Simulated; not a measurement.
## Charge state +1 of Y_Zr in ZrO2 (P2_1/c)

Aim: the structure, spin and electronic states of Y_Zr in ZrO2 (P2_1/c) with charge +1. The model is a cell of 96 host atoms with 1 Zr taken out and 1 Y put in.

Method: plane-wave PAW DFT, r2SCAN; relaxation and single points of a defect supercell at fixed charge in a uniform background.

## Step 1: The starting structure

The cell holds 96 atoms: 31 Zr, 64 O and 1 Y. Cell: a = 10.304 Å, b = 10.454 Å, c = 10.658 Å, α = 90.0°, β = 99.4°, γ = 90.0°. It derives from ZrO2 (space group P2_1/c). Nearest the centre at fractional (0.638, 0.521, 0.605): Y88 at 0.00 Å, O90 at 2.05 Å, O24 at 2.07 Å, O68 at 2.15 Å, O77 at 2.16 Å, O91 at 2.17 Å, O93 at 2.26 Å, O58 at 2.27 Å. The cell carries charge +1.

Screening for the image-charge correction: ε∞ = principal values (4.99, 5.46, 5.48), ε0 = principal values (17.55, 22.75, 24.92), computed on the host (DFPT, PBEsol, on the r2SCAN cell), and a cell off the functional's own equilibrium shifts the ionic part.

The cell's shortest repeat is 10.3 Å.

## Step 2: Geometry, r2SCAN

Each atom starts 0.05 Å or so off its site in a random direction. Forces are taken at one point at (¼, ¼, ¼). The cell holds 1 electron fewer than the neutral one, with a uniform background that keeps it neutral on the whole.

A first try with fixed occupations did not converge (60 cycles in all, 2.8 min). This run has a Fermi–Dirac width of 0.01 eV.

qp1.relax_smeared/input.yaml reads:

```yaml
crystal:
  lattice:
    - [5.15224356, 0.0, 0.00176417]
    - [0.0, 5.22701853, 0.0]
    - [-0.87177064, 0.0, 5.25741753]
  atoms:
    - { symbol: Zr, position: [0.7238563, 0.95788826, 0.79024022] }
    - { symbol: Zr, position: [0.7238563, 0.54211174, 0.29024022] }
    - { symbol: Zr, position: [0.2761437, 0.45788826, 0.70975978] }
    - { symbol: Zr, position: [0.2761437, 0.04211174, 0.20975978] }
    - { symbol: O, position: [0.06920479, 0.16631108, 0.84402479] }
    - { symbol: O, position: [0.06920479, 0.33368892, 0.34402479] }
    - { symbol: O, position: [0.55039684, 0.25737204, 0.0220931] }
    - { symbol: O, position: [0.44960316, 0.75737204, 0.4779069] }
    - { symbol: O, position: [0.55039684, 0.24262796, 0.5220931] }
    - { symbol: O, position: [0.44960316, 0.74262796, 0.9779069] }
    - { symbol: O, position: [0.93079521, 0.66631108, 0.65597521] }
    - { symbol: O, position: [0.93079521, 0.83368892, 0.15597521] }
  supercell: [2, 2, 2]
  defects: [{ substitution: { at: 87, symbol: "Y" } }]
total_charge: 1
basis:
  ecutwfc: 500
  xc_grid: 2
hamiltonian:
  xc: r2scan
  pseudopotentials: { kind: paw, paw: { folder: soft_1 } }
kpoints:
  mp_grid: { grid: [1, 1, 1], shift: [0.25, 0.25, 0.25] }
scf:
  occupations: { method: fermi_dirac, width: 0.01 }
  max_iter: 60
output:
  forces: true
  charged_corrections:
    epsilon: [[5.41, 0.0, 0.17], [0.0, 5.46, 0.0], [0.17, 0.0, 5.06]]
    static_epsilon: [[24.57, 0.0, 1.56], [0.0, 22.75, 0.0], [1.56, 0.0, 17.9]]
relax:
  f_tol: 0.02
  max_steps: 80
  random_displacement: { amplitude: 0.05, seed: 7604 }
checkpoint:
  write: "../qp1.relax_smeared.run"
  compress: false
  write_wavefunctions: true
  write_every: 100000
```

The run is started by

```console
$ dft run input.yaml --threads 4 --pin off --max-ram 15073MiB --backend cpu --events-out ev --progress --plain --runs-dir out
```

Numbers of over 12 decimals in the logs are rounded to 6 here.

Log:

```text
[... repeated set-up lines and file paths are left out, and long positions are rounded to six places ...]
Engine: dft, aarch64-unknown-linux-gnu
Pseudopotentials: kind: paw
Pseudopotential: Zr, paw, valence charge 12, recommended cutoff 500 eV (meta_gga), soft_1/Zr.paw
Pseudopotential: O, paw, valence charge 6, recommended cutoff 500 eV (meta_gga), soft_1/O.paw
Pseudopotential: Y, paw, valence charge 11, recommended cutoff 500 eV (meta_gga), soft_1/Y.paw
Functional definition: r2SCAN
  parameter k0 = 0.174
  parameter k1 = 0.065
  parameter a1 = 4.9479
  exchange = r2scan_x(k0 = k0, k1 = k1, a1 = a1)
  correlation = r2scan_c
Crystal: 96 atoms, lattice volume = 1132.759 Å³
Basis set: ecut = 500 eV, 28759 PW (Γ), exchange–correlation on 160×160×160 points (8 copies of the dense FFT grid, shifted against one another)
Bands: 479, of which v1, the nominal top of the filled ones, is band 383 counted from 1 (382 counted from 0)
Symmetry: 1 space group operations
k-points: 1
Non-local potential: Zr, projectors of the file, l = 0: 3, l = 1: 2, l = 2: 2, l = 3: 1
Non-local potential: O, projectors of the file, l = 0: 2, l = 1: 2, l = 2: 1
Non-local potential: Y, projectors of the file, l = 0: 3, l = 1: 2, l = 2: 2, l = 3: 1
PAW form: soft (Blöchl's): semilocal exchange-correlation on the pseudo side does not see the compensation charge
PAW frozen core: Zr, regenerated for the run's functional (the file was generated under x = pbe(κ = 0.804, μ = 0.219515), c = pbe(β = 0.066725))
PAW frozen core: O, regenerated for the run's functional (the file was generated under x = pbe(κ = 0.804, μ = 0.219515), c = pbe(β = 0.066725))
PAW frozen core: Y, regenerated for the run's functional (the file was generated under x = pbe(κ = 0.804, μ = 0.219515), c = pbe(β = 0.066725))
PAW one-centre angular grid: Zr, 590 points (default); XC on 160 Gauss nodes
PAW one-centre angular grid: O, 302 points (default); XC on 160 Gauss nodes
PAW one-centre angular grid: Y, 590 points (default); XC on 160 Gauss nodes
Initial density: superposition of atomic densities (chi_scale 0.1, normalization cell, long waves kept (reshape's long-wave potential 0.06 eV rms))
Initial wavefunctions: pseudopotential atomic-orbital guess
Functional: x = r2scan, c = r2scan; τ floored in thin density (d = 2e-4 eV/Å³)
SCF iter   1: F=—  HF=-170491.097960 eV  |F-HF|=—  |Δ(HF+E_count)|=         —  Δρ=6.40e-2  dr2=4.96e1  dr2_τ=8.56e0  ethr=3.10e-3  ⟨swp⟩=6.0  Hψ=1551  notcnv=0  defer=83
preconditioner: auto → Kerker (q_TF=auto, 2.556 Å⁻¹)  [metal: Δε(μ)=0.019 eV  Ē_g=17.798 eV  σ=0.010 eV  W_gap=0.44  n_scr=316 (ndim 8)  ℏωp=29.2 eV  f_vac=0.000  D(μ)=80.71/eV (n_scr^D=876)]
SCF iter   2: F=—  HF=-170491.335889 eV  |F-HF|=—  |Δ(HF+E_count)|=   2.38e-1  Δρ=3.94e-2  dr2=1.90e1  dr2_τ=1.23e0  ethr=3.10e-3  ⟨swp⟩=2.0  Hψ=808  notcnv=0  defer=90
SCF iter   3: F=—  HF=-170497.448207 eV  |F-HF|=—  |Δ(HF+E_count)|=    6.11e0  Δρ=4.10e-2  dr2=2.94e1  dr2_τ=1.54e0  ethr=2.48e-3  ⟨swp⟩=3.0  Hψ=1150  notcnv=0  defer=89
SCF iter   4: F=—  HF=-170494.096767 eV  |F-HF|=—  |Δ(HF+E_count)|=    3.35e0  Δρ=1.90e-2  dr2=7.24e0  dr2_τ=2.93e-1  ethr=2.48e-3  ⟨swp⟩=2.0  Hψ=596  notcnv=0  defer=89
SCF iter   5: F=—  HF=-170493.549837 eV  |F-HF|=—  |Δ(HF+E_count)|=   5.47e-1  Δρ=1.54e-2  dr2=3.76e0  dr2_τ=2.78e-1  ethr=9.46e-4  ⟨swp⟩=2.0  Hψ=755  notcnv=0  defer=89
SCF iter   6: F=—  HF=-170493.330013 eV  |F-HF|=—  |Δ(HF+E_count)|=   2.20e-1  Δρ=8.98e-3  dr2=1.75e0  dr2_τ=6.58e-2  ethr=4.91e-4  ⟨swp⟩=2.0  Hψ=591  notcnv=0  defer=89
SCF iter   7: F=—  HF=-170493.316168 eV  |F-HF|=—  |Δ(HF+E_count)|=   1.38e-2  Δρ=7.97e-3  dr2=8.22e-1  dr2_τ=6.01e-2  ethr=2.29e-4  ⟨swp⟩=4.0  Hψ=596  notcnv=0  defer=89
SCF iter   8: F=—  HF=-170493.377613 eV  |F-HF|=—  |Δ(HF+E_count)|=   6.14e-2  Δρ=1.13e-2  dr2=3.68e0  dr2_τ=7.19e-2  ethr=1.07e-4  ⟨swp⟩=2.0  Hψ=591  notcnv=0  defer=89  recentre
SCF iter   9: F=—  HF=-170493.273996 eV  |F-HF|=—  |Δ(HF+E_count)|=   1.04e-1  Δρ=6.07e-3  dr2=7.80e-1  dr2_τ=1.47e-2  ethr=1.07e-4  ⟨swp⟩=2.0  Hψ=394  notcnv=0  defer=89
SCF iter  10: F=—  HF=-170493.309486 eV  |F-HF|=—  |Δ(HF+E_count)|=   3.55e-2  Δρ=6.74e-3  dr2=1.16e0  dr2_τ=3.01e-2  ethr=1.02e-4  ⟨swp⟩=2.0  Hψ=556  notcnv=0  defer=89
SCF iter  11: F=—  HF=-170493.283043 eV  |F-HF|=—  |Δ(HF+E_count)|=   2.64e-2  Δρ=5.50e-3  dr2=8.37e-1  dr2_τ=7.01e-3  ethr=1.02e-4  ⟨swp⟩=1.0  Hψ=390  notcnv=0  defer=89
SCF iter  12: F=—  HF=-170493.252078 eV  |F-HF|=—  |Δ(HF+E_count)|=   3.10e-2  Δρ=3.13e-3  dr2=2.75e-1  dr2_τ=3.09e-3  ethr=1.02e-4  ⟨swp⟩=1.0  Hψ=390  notcnv=0  defer=89
SCF iter  13: F=—  HF=-170493.246430 eV  |F-HF|=—  |Δ(HF+E_count)|=   5.65e-3  Δρ=1.25e-3  dr2=3.91e-2  dr2_τ=1.30e-3  ethr=3.60e-5  ⟨swp⟩=1.0  Hψ=390  notcnv=0  defer=89
SCF iter  14: F=—  HF=-170493.245786 eV  |F-HF|=—  |Δ(HF+E_count)|=   6.43e-4  Δρ=3.10e-4  dr2=1.52e-3  dr2_τ=8.78e-5  ethr=5.10e-6  ⟨swp⟩=1.0  Hψ=390  notcnv=0  defer=89
SCF iter  15: F=—  HF=-170493.244040 eV  |F-HF|=—  |Δ(HF+E_count)|=   1.75e-3  Δρ=5.09e-4  dr2=7.23e-3  dr2_τ=1.37e-4  ethr=1.98e-7  ⟨swp⟩=2.0  Hψ=480  notcnv=0  defer=89
SCF iter  16: F=—  HF=-170493.243954 eV  |F-HF|=—  |Δ(HF+E_count)|=   8.59e-5  Δρ=1.92e-4  dr2=9.99e-4  dr2_τ=4.46e-5  ethr=1.98e-7  ⟨swp⟩=1.0  Hψ=390  notcnv=0  defer=89
SCF iter  17: F=—  HF=-170493.243944 eV  |F-HF|=—  |Δ(HF+E_count)|=   1.04e-5  Δρ=1.07e-4  dr2=3.08e-4  dr2_τ=2.44e-6  ethr=1.30e-7  ⟨swp⟩=1.0  Hψ=390  notcnv=0  defer=89
SCF iter  18: F=-170493.243938 eV  HF=-170493.243941 eV  |F-HF|=3.46e-6  |Δ(HF+E_count)|=   3.01e-6  Δρ=1.82e-5  dr2=5.22e-6  dr2_τ=5.97e-7  ethr=1.31e-9  ⟨swp⟩=2.0  Hψ=1256  notcnv=0
SCF 1 converged in 18 iterations: F = -170493.243938 eV  dr2 = 5.22e-6
  greatest PAW one-centre occupation: 1.005 electrons in one spin orbital (limit 2), on the Zr atom at site 1 (counted from 0), in its partial waves of l = 0
relax step   1: F+E_penalty+E_count = -170493.24393760 eV  Δ(F+E_penalty+E_count) = +0.000e0 eV  max|allowed force component| = 3.700e0 eV/Å  Δτ_max = 0.0000 Å  (18 SCF iters, dr2 threshold 1.00e-5 eV, accepted)
[... the SCF cycles and remarks between the steps are left out from here to the last step ...]
relax step   2: F+E_penalty+E_count = -170495.18251587 eV  Δ(F+E_penalty+E_count) = -1.939e0 eV  max|allowed force component| = 1.061e0 eV/Å  Δτ_max = 0.1785 Å  (11 SCF iters, dr2 threshold 1.00e-4 eV, accepted)
relax step   3: F+E_penalty+E_count = -170496.06761817 eV  Δ(F+E_penalty+E_count) = -8.851e-1 eV  max|allowed force component| = 1.578e-1 eV/Å  Δτ_max = 0.1039 Å  (10 SCF iters, dr2 threshold 7.04e-5 eV, accepted)
relax step   4: F+E_penalty+E_count = -170496.08418737 eV  Δ(F+E_penalty+E_count) = -1.657e-2 eV  max|allowed force component| = 9.523e-2 eV/Å  Δτ_max = 0.0237 Å  (10 SCF iters, dr2 threshold 1.56e-6 eV, accepted)
relax step   5: F+E_penalty+E_count = -170496.08728094 eV  Δ(F+E_penalty+E_count) = -3.094e-3 eV  max|allowed force component| = 2.324e-2 eV/Å  Δτ_max = 0.0070 Å  (10 SCF iters, dr2 threshold 5.67e-7 eV, accepted)
SCF iter   1: F=—  HF=-170496.088510 eV  |F-HF|=—  |Δ(HF+E_count)|=         —  Δρ=5.18e-4  dr2=7.06e-3  dr2_τ=5.17e-3  ethr=5.07e-7  ⟨swp⟩=4.0  Hψ=1040  notcnv=0  defer=88
SCF iter   2: F=—  HF=-170496.089358 eV  |F-HF|=—  |Δ(HF+E_count)|=   8.48e-4  Δρ=3.36e-4  dr2=3.01e-3  dr2_τ=2.61e-4  ethr=5.07e-7  ⟨swp⟩=1.0  Hψ=551  notcnv=0  defer=88
SCF iter   3: F=—  HF=-170496.089314 eV  |F-HF|=—  |Δ(HF+E_count)|=   4.38e-5  Δρ=7.70e-5  dr2=1.10e-4  dr2_τ=2.47e-6  ethr=3.93e-7  ⟨swp⟩=1.0  Hψ=391  notcnv=0  defer=88
SCF iter   4: F=—  HF=-170496.089298 eV  |F-HF|=—  |Δ(HF+E_count)|=   1.63e-5  Δρ=4.93e-5  dr2=6.01e-5  dr2_τ=2.36e-6  ethr=1.43e-8  ⟨swp⟩=2.0  Hψ=572  notcnv=0  defer=88
SCF iter   5: F=—  HF=-170496.087477 eV  |F-HF|=—  |Δ(HF+E_count)|=   1.82e-3  Δρ=3.64e-5  dr2=2.86e-5  dr2_τ=3.61e-7  ethr=7.84e-9  ⟨swp⟩=2.0  Hψ=533  notcnv=0  defer=88
SCF iter   6: F=—  HF=-170496.087474 eV  |F-HF|=—  |Δ(HF+E_count)|=   2.85e-6  Δρ=1.39e-5  dr2=3.95e-6  dr2_τ=1.48e-7  ethr=3.73e-9  ⟨swp⟩=2.0  Hψ=403  notcnv=0  defer=88
SCF iter   7: F=—  HF=-170496.087473 eV  |F-HF|=—  |Δ(HF+E_count)|=   4.69e-7  Δρ=7.26e-6  dr2=9.75e-7  dr2_τ=2.48e-8  ethr=5.16e-10  ⟨swp⟩=2.0  Hψ=582  notcnv=0  defer=88
SCF iter   8: F=—  HF=-170496.087473 eV  |F-HF|=—  |Δ(HF+E_count)|=   3.40e-8  Δρ=4.22e-6  dr2=3.42e-7  dr2_τ=8.64e-9  ethr=1.27e-10  ⟨swp⟩=2.0  Hψ=582  notcnv=0  defer=88
SCF iter   9: F=—  HF=-170496.087473 eV  |F-HF|=—  |Δ(HF+E_count)|=   2.82e-8  Δρ=2.97e-6  dr2=1.60e-7  dr2_τ=2.84e-9  ethr=4.46e-11  ⟨swp⟩=2.0  Hψ=583  notcnv=0  defer=88
SCF iter  10: F=-170496.087473 eV  HF=-170496.087473 eV  |F-HF|=3.81e-8  |Δ(HF+E_count)|=   1.85e-8  Δρ=1.68e-6  dr2=4.47e-8  dr2_τ=1.35e-9  ethr=1.31e-11  ⟨swp⟩=3.0  Hψ=1250  notcnv=0
SCF 6 converged in 10 iterations: F = -170496.087473 eV  dr2 = 4.47e-8
relax step   6: F+E_penalty+E_count = -170496.08747336 eV  Δ(F+E_penalty+E_count) = -1.924e-4 eV  max|allowed force component| = 1.182e-2 eV/Å  Δτ_max = 0.0033 Å  (10 SCF iters, accepted)
NSCF: frozen V_eff on 1 k-points
the band table was solved once a step of the walk had ended and its energy, with any forces and stress, was formed, with the checks that follow a solve (1842 applications of the Hamiltonian). They found nothing against the state; [...]
iter 1 solved again at ethr=5.87e-12 eV; its pass at ethr=3.10e-3 eV (dr2=4.49e-8 eV) is discarded
SCF iter   1: F=—  HF=-170496.087473 eV  |F-HF|=—  |Δ(HF+E_count)|=         —  Δρ=1.68e-6  dr2=4.46e-8  dr2_τ=1.35e-9  ethr=5.87e-12  ⟨swp⟩=1.0  Hψ=1328  notcnv=0
SCF iter   2: F=-170496.087473 eV  HF=-170496.087473 eV  |F-HF|=2.34e-8  |Δ(HF+E_count)|=   1.11e-9  Δρ=1.25e-6  dr2=2.66e-8  dr2_τ=8.79e-10  ethr=5.82e-12  ⟨swp⟩=3.0  Hψ=1249  notcnv=0
SCF 7 converged in 2 iterations: F = -170496.087473 eV  dr2 = 2.66e-8
NSCF: frozen V_eff on 1 k-points
the band table was solved once a step of the walk had ended and its energy, with any forces and stress, was formed, with the checks that follow a solve (1337 applications of the Hamiltonian). They found nothing against the state; [...]
SCF converged after 2 iterations
Free energy (F): -170496.087473 eV
Harris-Foulkes:  -170496.087473 eV  (|F-HF|=2.34e-8)
Internal energy: -170496.069267 eV  (E = F + TS)
E sigma→0 (E₀):  -170496.078370 eV
Entropy (-TS):   -0.018206 eV (-0.190 meV/atom)
Fermi energy:    9.863138 eV
--- Per-component energies (eV) ---
  E_band       = -3630.388005
  E_kinetic    = 21026.482377
  E_local      = -39818.312097  (includes V_loc(G=0)·N_el)
  E_nonlocal   = 5548.764400
  E_hartree    = 13891.768155
  E_xc         = -9402.660263
  E_vxc        = -13130.047452  (∫ρ·V_xc dr)
  E_paw        = -105766.369115  (= ΣΔE_a)
  E_vpaw       = -5842.391857  (= ΣTr[D̂ρ^β])
  E_aug_tail   = 0.016994  (compensation charges beyond the density's cutoff)
  E_vtau       = 801.563648  (kinetic-family band-sum trace: ∫τ·v_τ [+ j·A + Jᵃ·Aᵃ] dr)
  E_ewald      = -55968.454539
  E_core_change = -7.305181  (= ΣΔE_core)
  E_smearing   = -0.018206  (= −TS)
  E_closure    = -0.000000  (closes the sum)
  E_deformation_potential = 20.144988  (in the stress; not in F)
  Σ components = -170496.087473   (vs F -170496.087473, Δ=0.00e0)
--- Forces (eV/Å), atoms counted from 1 ---
  atom   1  Zr     0.00327501     0.00208483     0.00755060
  atom   2  Zr    -0.00304637    -0.00493240     0.00185865
  [... 21 atoms left out ...]
  atom  24  O      0.00017790     0.00124864    -0.00009772
  [... 33 atoms left out ...]
  atom  58  O     -0.00114300     0.00103874    -0.00095289
  [... 9 atoms left out ...]
  atom  68  O     -0.00102099     0.00053830     0.00067703
  [... 8 atoms left out ...]
  atom  77  O      0.00517413     0.00446619    -0.00253024
  [... 9 atoms left out ...]
  atom  87  Zr    -0.00454723     0.00440870     0.00145183
  atom  88  Y     -0.00199782    -0.00686219    -0.01180542
  [... 1 atom left out ...]
  atom  90  O      0.00093511     0.00038482     0.00216892
  atom  91  O     -0.00224118    -0.00232459     0.00167268
  [... 1 atom left out ...]
  atom  93  O      0.00030056    -0.00142530    -0.00146703
  [... 3 atoms left out ...]
  max |Σ_I F_I| component: 4.24e-3 eV/Å
--- Charged-cell corrections in eV (Makov–Payne, q = +1.000 e, ε = [[24.570, 0.000, 1.560], [0.000, 22.750, 0.000], [1.560, 0.000, 17.900]]) ---
  F (periodic)     = -170496.087473  (uncorrected; the corrections below are reported, never added to it)
  E_corr1          = +0.090423  (monopole, q²α_M/2ε̄L, of the cell on which ε is isotropic)
  F Makov-Payne    = -170495.997050  (F + E_corr1; no measured alignment; for a localised charge, not one spread in a band: unchecked)
  no potential alignment in this run, which stands beside a crystal: run the host's input off dft write-host-input, and read the two finished runs by dft place-levels (neither reads a slab, a wire or a sheet, whose cell leaves a vacuum)
--- Band table (eV) ---
  k-point 0: bands = ["-39.0215", "-39.0126", "-39.0102", "-39.0003", [... 471 left out ...] "17.5004", "17.5373", "17.5704", "17.6117"]
--- Relaxed structure (6 steps of the walk, 6 accepted, 0 SCFs on fresh bases) ---
  F+E_penalty+E_count = -170496.08747336 eV   max|allowed force component| = 1.182e-2 eV/Å
  atoms:
    - { symbol: Zr, position: [0.359087, 0.479505, 0.394222] }
    - { symbol: Zr, position: [0.361773, 0.271295, 0.145325] }
    [... 21 atoms left out ...]
    - { symbol: O, position: [0.455112, 0.412186, 0.572747] }
    [... 33 atoms left out ...]
    - { symbol: O, position: [0.731320, 0.365875, 0.486389] }
    [... 9 atoms left out ...]
    - { symbol: O, position: [0.732420, 0.371477, 0.745894] }
    [... 8 atoms left out ...]
    - { symbol: O, position: [0.528002, 0.587702, 0.412801] }
    [... 9 atoms left out ...]
    - { symbol: Zr, position: [0.638970, 0.731017, 0.854410] }
    - { symbol: Y, position: [0.639534, 0.517432, 0.605128] }
    [... 1 atom left out ...]
    - { symbol: O, position: [0.532154, 0.675701, 0.675310] }
    - { symbol: O, position: [0.780648, 0.633443, 0.504208] }
    [... 1 atom left out ...]
    - { symbol: O, position: [0.780750, 0.625630, 0.765663] }
    [... 3 atoms left out ...]
```

Elapsed: 6.2 min, on 4 threads of Arm Neoverse V2, shared host; peak memory 4.2 GiB.

Relaxation path:

| step | energy less that of the first step (eV) | largest force component (eV/Å) |
| --- | --- | --- |
| 1 | 0.0000 | 3.6996 |
| 2 | -1.9386 | 1.0614 |
| 3 | -2.8237 | 0.1578 |
| 4 | -2.8402 | 0.0952 |
| 5 | -2.8433 | 0.0232 |
| 6 | -2.8435 | 0.0118 |

The atoms that moved most (Å, from the sites as typed, ahead of the random displacement, the mean shift of all atoms taken out):

| atom | dx | dy | dz | length |
| --- | --- | --- | --- | --- |
| O68 | 0.064 | -0.081 | 0.075 | 0.128 |
| O24 | -0.099 | -0.055 | -0.054 | 0.125 |
| O77 | -0.054 | 0.042 | -0.095 | 0.117 |
| O91 | 0.066 | 0.044 | -0.070 | 0.106 |
| O90 | -0.033 | 0.087 | 0.036 | 0.100 |
| O58 | 0.069 | -0.063 | -0.025 | 0.097 |
| O93 | 0.047 | 0.039 | 0.050 | 0.079 |
| O10 | -0.072 | -0.010 | -0.010 | 0.073 |

The largest force component ends at 0.0118 eV/Å, within the tolerance of 0.02 eV/Å. The energy fell by 2.84 eV, counted from the randomly displaced start.

Neighbours of Y88 at the end:

| atom | distance (Å) |
| --- | --- |
| O24 | 2.174 |
| O90 | 2.189 |
| O68 | 2.242 |
| O91 | 2.292 |
| O77 | 2.301 |
| O58 | 2.323 |
| O93 | 2.348 |
| Zr1 | 3.382 |

[end of part 1 of 2]

[Logs are printed without paths, hosts, clocks, repeated set-up lines and the standing remarks that a program may print on its own settings, such as how far it seeks lower states.]

[Hosts, paths, dates, database ids (printed as entryN), source tags and the programs' standing remarks are cut or masked in the printed files.]

[A defect's name tells the site on which it was built; relaxed atoms can leave that site.]

[For some hosts the program warned that the k-mesh of the response run may be too coarse for force constants and the static dielectric constant; such warnings are not shown here.]
